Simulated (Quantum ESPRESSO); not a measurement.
# LiF (Fm-3m): phonons against volume, part 4 of 9

Aim: how the vibrations of LiF shift with volume, and the expansion that follows.

Experimental results on record:
- volume expansion coefficient 99.6 1e-6/K and heat capacity C_P per formula unit 42 J/mol/K near room temperature (given in “High-Throughput Prediction of Finite-Temperature Properties using the Quasi-Harmonic Approximation”, 2016, arXiv:1603.06924)
- volume expansion coefficient 106.5 1e-6/K near room temperature (given in “Descriptors for thermal expansion in solids”, 2017, arXiv:1701.03966)

Quantum ESPRESSO 7.5; DFT PBE+D3(BJ), scalar-relativistic, plane waves, GBRV ultrasoft pseudopotentials.

So far. Step 3 (Finding the static equilibrium): After the last step pw.x solved the final cell once more on a basis chosen for it, which moves the energy without moving the atoms. Step 4 (Self-consistent run): On a basis chosen for the relaxed cell the pressure is -0.004 GPa, small enough for phonons.

### Step 6. Born charges and dielectric tensor

In a polar crystal the Born charges and ε∞ give the long-range dipole term that a finite supercell misses.

Input file ph.in:

```
phonons
&INPUTPH
  prefix = 'x'
  outdir = './tmp'
  fildyn = 'x.dyn'
  tr2_ph = 1.0d-18
  epsil  = .true.
/
0.000000000 0.000000000 0.000000000
```

Input file scf.in:

```
&CONTROL
  calculation = 'scf'
  prefix      = 'x'
  outdir      = './tmp'
  pseudo_dir  = './pseudo'
  tprnfor     = .true.
  tstress     = .true.
/
&SYSTEM
  ibrav           = 0
  nat             = 2
  ntyp            = 2
  ecutwfc         = 45.0
  ecutrho         = 270.0
  occupations     = 'fixed'
  nbnd            = 7
  vdw_corr        = 'grimme-d3'
  dftd3_version   = 4
  dftd3_threebody = .false.
/
&ELECTRONS
  conv_thr         = 1.0d-12
  mixing_beta      = 0.7
  electron_maxstep = 100
/
ATOMIC_SPECIES
 Li      6.9400  Li.upf
 F      18.9984  F.upf
CELL_PARAMETERS angstrom
     0.000000000    1.999043227    1.999043227
     1.999043227    0.000000000    1.999043227
     1.999043227    1.999043227    0.000000000
ATOMIC_POSITIONS crystal
 Li     0.000000000   0.000000000   0.000000000
 F      0.500000000   0.500000000   0.500000000
K_POINTS automatic
 12 12 12 0 0 0
```

The run is started by

```bash
OMP_NUM_THREADS=1 mpirun -n 4 ph.x -nk 4 -in ph.in > ph.out
```

Output:

```text
[banner, memory and clock lines left out]
Program PHONON v.7.5

     ./tmp/x.save/

     IMPORTANT: XC functional enforced from input :
     Exchange-correlation= PBE
                           (   1   4   3   4   0   0   0)
     Any further DFT definition will be discarded
     Please, verify this is what you really want

     G-vector sticks info

     Reading collected, re-writing distributed wavefunctions in ./tmp/

     Number and degeneracy of irreps per q-point
       N         xq(1)         xq(2)         xq(3)   N irreps
       1   0.000000000   0.000000000   0.000000000       2
        3   3

     Calculation of q =    0.0000000   0.0000000   0.0000000

     phonons

     bravais-lattice index     =            0
     lattice parameter (alat)  =       5.3424  a.u.
     unit-cell volume          =     107.8185 (a.u.)^3
     number of atoms/cell      =            2
     number of atomic types    =            2
     kinetic-energy cut-off    =      45.0000  Ry
     charge density cut-off    =     270.0000  Ry
     convergence threshold     =      1.0E-18
     beta                      =       0.7000
     number of iterations used =            4
     Exchange-correlation= PBE
                           (   1   4   3   4   0   0   0)

     celldm(1)=    5.34240  celldm(2)=    0.00000  celldm(3)=    0.00000
     celldm(4)=    0.00000  celldm(5)=    0.00000  celldm(6)=    0.00000

     crystal axes: (cart. coord. in units of alat)
               a(1) = (  0.0000  0.7071  0.7071 )
               a(2) = (  0.7071  0.0000  0.7071 )
               a(3) = (  0.7071  0.7071  0.0000 )

     reciprocal axes: (cart. coord. in units 2 pi/alat)
               b(1) = ( -0.7071  0.7071  0.7071 )
               b(2) = (  0.7071 -0.7071  0.7071 )
               b(3) = (  0.7071  0.7071 -0.7071 )

     Atoms inside the unit cell:

     Cartesian axes

     site n.  atom      mass           positions (alat units)
        1  Li      6.9400   tau(    1) = (    0.00000    0.00000    0.00000  )
        2  F      18.9984   tau(    2) = (    0.70711    0.70711    0.70711  )

     Computing dynamical matrix for
                    q = (   0.0000000   0.0000000   0.0000000 )

     49 Sym.Ops. (with q -> -q+G )

     G cutoff =  195.1983  (   7991 G-vectors)     FFT grid: ( 27, 27, 27)
     G cutoff =  130.1322  (   4477 G-vectors)  smooth grid: ( 24, 24, 24)
     number of k points=    72
                       cart. coord. in units 2pi/alat
        k(    1) = (   0.0000000   0.0000000   0.0000000), wk =   0.0011574
        k(    2) = (   0.0589256   0.0589256  -0.0589256), wk =   0.0092593
        k(    3) = (   0.1178511   0.1178511  -0.1178511), wk =   0.0092593
        k(    4) = (   0.1767767   0.1767767  -0.1767767), wk =   0.0092593
        k(    5) = (   0.2357023   0.2357023  -0.2357023), wk =   0.0092593
        k(    6) = (   0.2946278   0.2946278  -0.2946278), wk =   0.0092593
        k(    7) = (  -0.3535534  -0.3535534   0.3535534), wk =   0.0046296
        k(    8) = (   0.1178511   0.0000000  -0.0000000), wk =   0.0069444
        k(    9) = (   0.1767767   0.0589256  -0.0589256), wk =   0.0277778
        k(   10) = (   0.2357023   0.1178511  -0.1178511), wk =   0.0277778
        k(   11) = (   0.2946278   0.1767767  -0.1767767), wk =   0.0277778
        k(   12) = (   0.3535534   0.2357023  -0.2357023), wk =   0.0277778
        k(   13) = (  -0.2946278  -0.4124790   0.4124790), wk =   0.0277778
        k(   14) = (  -0.2357023  -0.3535534   0.3535534), wk =   0.0277778
        k(   15) = (  -0.1767767  -0.2946278   0.2946278), wk =   0.0277778
        k(   16) = (  -0.1178511  -0.2357023   0.2357023), wk =   0.0277778
[...]
k(   65) = (  -0.2357023  -0.4714045   0.7071068), wk =   0.0277778
        k(   66) = (  -0.1767767  -0.4124790   0.6481812), wk =   0.0555556
        k(   67) = (  -0.1178511  -0.3535534   0.5892557), wk =   0.0277778
        k(   68) = (  -0.1178511  -0.4714045   0.7071068), wk =   0.0277778
        k(   69) = (  -0.0589256  -0.4124790   0.6481812), wk =   0.0555556
        k(   70) = (   0.0000000  -0.3535534   0.5892557), wk =   0.0277778
        k(   71) = (  -0.7071068   0.2357023   0.0000000), wk =   0.0138889
        k(   72) = (  -0.7071068   0.3535534   0.0000000), wk =   0.0069444

     PseudoPot. # 1 for Li read from file:
     ./pseudo/Li.upf
     Pseudo is Ultrasoft, Zval =  3.0
     Using radial grid of  751 points,  5 beta functions with:
                l(1) =   0
                l(2) =   0
                l(3) =   0
                l(4) =   1
                l(5) =   1
     Q(r) pseudized with 10 coefficients,  rinner =    1.150   1.150   1.150

     PseudoPot. # 2 for F  read from file:
     ./pseudo/F.upf
     Pseudo is Ultrasoft, Zval =  7.0
     Using radial grid of  799 points,  4 beta functions with:
                l(1) =   0
                l(2) =   0
                l(3) =   1
                l(4) =   1
     Q(r) pseudized with  8 coefficients,  rinner =    0.950   0.950   0.950

     Mode symmetry, O_h (m-3m)  point group:

     Electric field:
     Dielectric constant
     Born effective charges as d Force / d E

     Atomic displacements:
     There are    2 irreducible representations

     Representation     1      3 modes -  To be done

     Representation     2      3 modes -  To be done

     Alpha used in Ewald sum =   2.8000

     Reading Grimme-D3 Hessian from file: ./tmp/x.hess

     Number of cells replicated along each semiaxis:   22  22  22
     Number of cells in the supercell:     91125
     Number of atoms in the supercell:    182250
     Hessian allocation dimension:   3280500

     Grimme-D3 Hessian read

     Computing dynamical matrix for q:     0.000000    0.000000    0.000000

     Writing Hessian on file dynamical.false.dat

     Dynamical matrix computed

     Electric Fields Calculation

      thresh= 1.000E-02 alpha_mix =  0.700 |ddv_scf|^2 =  4.761E-08

      thresh= 2.182E-05 alpha_mix =  0.700 |ddv_scf|^2 =  4.316E-09

      thresh= 6.570E-06 alpha_mix =  0.700 |ddv_scf|^2 =  4.232E-11

      thresh= 6.506E-07 alpha_mix =  0.700 |ddv_scf|^2 =  1.745E-13

      thresh= 4.177E-08 alpha_mix =  0.700 |ddv_scf|^2 =  3.986E-16

      thresh= 1.997E-09 alpha_mix =  0.700 |ddv_scf|^2 =  1.137E-17

      thresh= 3.371E-10 alpha_mix =  0.700 |ddv_scf|^2 =  1.593E-19

     End of electric fields calculation

          Dielectric constant in cartesian axis

          (       2.056070615      -0.000000000       0.000000000 )
          (       0.000000000       2.056070615       0.000000000 )
          (       0.000000000       0.000000000       2.056070615 )

          Effective charges (d Force / dE) in cartesian axis without acoustic sum rule applied (asr)

           atom    1  Li    Mean Z*:        1.04382
      Ex  (        1.04382       -0.00000        0.00000 )
      Ey  (       -0.00000        1.04382        0.00000 )
      Ez  (        0.00000        0.00000        1.04382 )
           atom    2  F     Mean Z*:       -1.04684
      Ex  (       -1.04684        0.00000        0.00000 )
      Ey  (        0.00000       -1.04684        0.00000 )
      Ez  (        0.00000        0.00000       -1.04684 )

          Effective charges Sum: Mean:       -0.00302
             -0.00302        0.00000        0.00000
              0.00000       -0.00302        0.00000
              0.00000        0.00000       -0.00302

          Effective charges (d Force / dE) in cartesian axis with asr applied:
           atom    1  Li    Mean Z*:        1.04533
      E*x (        1.04533       -0.00000       -0.00000 )
      E*y (       -0.00000        1.04533       -0.00000 )
      E*z (       -0.00000       -0.00000        1.04533 )
           atom    2  F     Mean Z*:       -1.04533
      E*x (       -1.04533        0.00000        0.00000 )
      E*y (        0.00000       -1.04533        0.00000 )
      E*z (        0.00000        0.00000       -1.04533 )

     Representation #   1 modes #   1   2   3

     Self-consistent Calculation

      thresh= 1.000E-02 alpha_mix =  0.700 |ddv_scf|^2 =  4.254E-06

      thresh= 2.063E-04 alpha_mix =  0.700 |ddv_scf|^2 =  1.274E-08

      thresh= 1.129E-05 alpha_mix =  0.700 |ddv_scf|^2 =  3.295E-10

      thresh= 1.815E-06 alpha_mix =  0.700 |ddv_scf|^2 =  1.862E-13

      thresh= 4.315E-08 alpha_mix =  0.700 |ddv_scf|^2 =  2.689E-15

      thresh= 5.185E-09 alpha_mix =  0.700 |ddv_scf|^2 =  3.699E-17

      thresh= 6.082E-10 alpha_mix =  0.700 |ddv_scf|^2 =  1.182E-19

     End of self-consistent calculation

     Convergence has been achieved

     Representation #   2 modes #   4   5   6

     Self-consistent Calculation

      thresh= 1.000E-02 alpha_mix =  0.700 |ddv_scf|^2 =  4.018E-07

      thresh= 6.338E-05 alpha_mix =  0.700 |ddv_scf|^2 =  2.104E-08

      thresh= 1.451E-05 alpha_mix =  0.700 |ddv_scf|^2 =  1.225E-10

      thresh= 1.107E-06 alpha_mix =  0.700 |ddv_scf|^2 =  3.316E-12

      thresh= 1.821E-07 alpha_mix =  0.700 |ddv_scf|^2 =  2.007E-14

      thresh= 1.417E-08 alpha_mix =  0.700 |ddv_scf|^2 =  8.673E-17

      thresh= 9.313E-10 alpha_mix =  0.700 |ddv_scf|^2 =  4.999E-18

      thresh= 2.236E-10 alpha_mix =  0.700 |ddv_scf|^2 =  2.057E-20

     End of self-consistent calculation

     Convergence has been achieved

     Number of q in the star =    1
     List of q in the star:
          1   0.000000000   0.000000000   0.000000000

          Dielectric constant in cartesian axis

          (       2.056070615      -0.000000000       0.000000000 )
          (       0.000000000       2.056070615       0.000000000 )
          (       0.000000000       0.000000000       2.056070615 )

          Effective charges (d Force / dE) in cartesian axis without acoustic sum rule applied (asr)

           atom    1  Li    Mean Z*:        1.04382
      Ex  (        1.04382       -0.00000        0.00000 )
      Ey  (       -0.00000        1.04382        0.00000 )
      Ez  (        0.00000        0.00000        1.04382 )
           atom    2  F     Mean Z*:       -1.04684
      Ex  (       -1.04684        0.00000        0.00000 )
      Ey  (        0.00000       -1.04684        0.00000 )
      Ez  (        0.00000        0.00000       -1.04684 )

          Effective charges Sum: Mean:       -0.00302
             -0.00302        0.00000        0.00000
              0.00000       -0.00302        0.00000
              0.00000        0.00000       -0.00302

          Effective charges (d Force / dE) in cartesian axis with asr applied:
           atom    1  Li    Mean Z*:        1.04533
      E*x (        1.04533       -0.00000       -0.00000 )
      E*y (       -0.00000        1.04533       -0.00000 )
      E*z (       -0.00000       -0.00000        1.04533 )
           atom    2  F     Mean Z*:       -1.04533
      E*x (       -1.04533        0.00000        0.00000 )
      E*y (        0.00000       -1.04533        0.00000 )
      E*z (        0.00000        0.00000       -1.04533 )

     Diagonalizing the dynamical matrix

     q = (    0.000000000   0.000000000   0.000000000 )

 **************************************************************************
     freq (    1) =       0.960925 [THz] =      32.053004 [cm-1]
     freq (    2) =       0.960925 [THz] =      32.053004 [cm-1]
     freq (    3) =       0.960925 [THz] =      32.053004 [cm-1]
     freq (    4) =       9.389654 [THz] =     313.205146 [cm-1]
     freq (    5) =       9.389654 [THz] =     313.205146 [cm-1]
     freq (    6) =       9.389654 [THz] =     313.205146 [cm-1]
 **************************************************************************

     Mode symmetry, O_h (m-3m)  point group:

     freq (   1-   3) =         32.1  [cm-1]   --> T_1u G_15  G_4- I
     freq (   4-   6) =        313.2  [cm-1]   --> T_1u G_15  G_4- I
```

Run time: 19 s. Hardware: 4 MPI ranks of Arm Neoverse V2, shared host; 76 s of CPU time.

This step gave:

```
Γ frequencies : 32.05, 32.05, 32.05, 313.2, 313.2, 313.2 cm⁻¹ (negative: imaginary)
Γ symmetry    : T_1u G_15 G_4- I, T_1u G_15 G_4- I, T_1u G_15 G_4- I, T_1u G_15 G_4- I, T_1u G_15 G_4- I, T_1u G_15 G_4- I
```

ε∞:

```
2.06 0.00 0.00
0.00 2.06 0.00
0.00 0.00 2.06
```

Born charge (rows field, columns displacement), before the sum rule (e), principal values of the symmetric part by kind of site:

| atom | atoms with these values | low | middle | high | mean |
| --- | --- | --- | --- | --- | --- |
| Li1 | 1 | 1.04 | 1.04 | 1.04 | 1.04 |
| F2 | 1 | -1.05 | -1.05 | -1.05 | -1.05 |

In full for F2:

```
-1.05  0.00  0.00
 0.00 -1.05  0.00
 0.00  0.00 -1.05
```

The Born charges sum to zero within 0.0030 e; the rest is removed before use. Acoustic frequencies in this log differ from zero by the error of the sum rule, which ph.x does not impose.

(Continued in part 5 of 9.)

[Logs are printed without paths, hosts, clocks, repeated set-up lines and the standing remarks that a program may print on its own settings, such as how far it seeks lower states.]

[Hosts, paths, dates, database ids (printed as entryN), source tags and the programs' standing remarks are cut or masked in the printed files.]

[A step with changed settings may run another functional than the one named; its input shows which.]

[Pressures of single members of a volume series are the stress at the run's cutoff; with an incomplete basis they can lie off −dE/dV of the same runs, and they are not shown converged.]
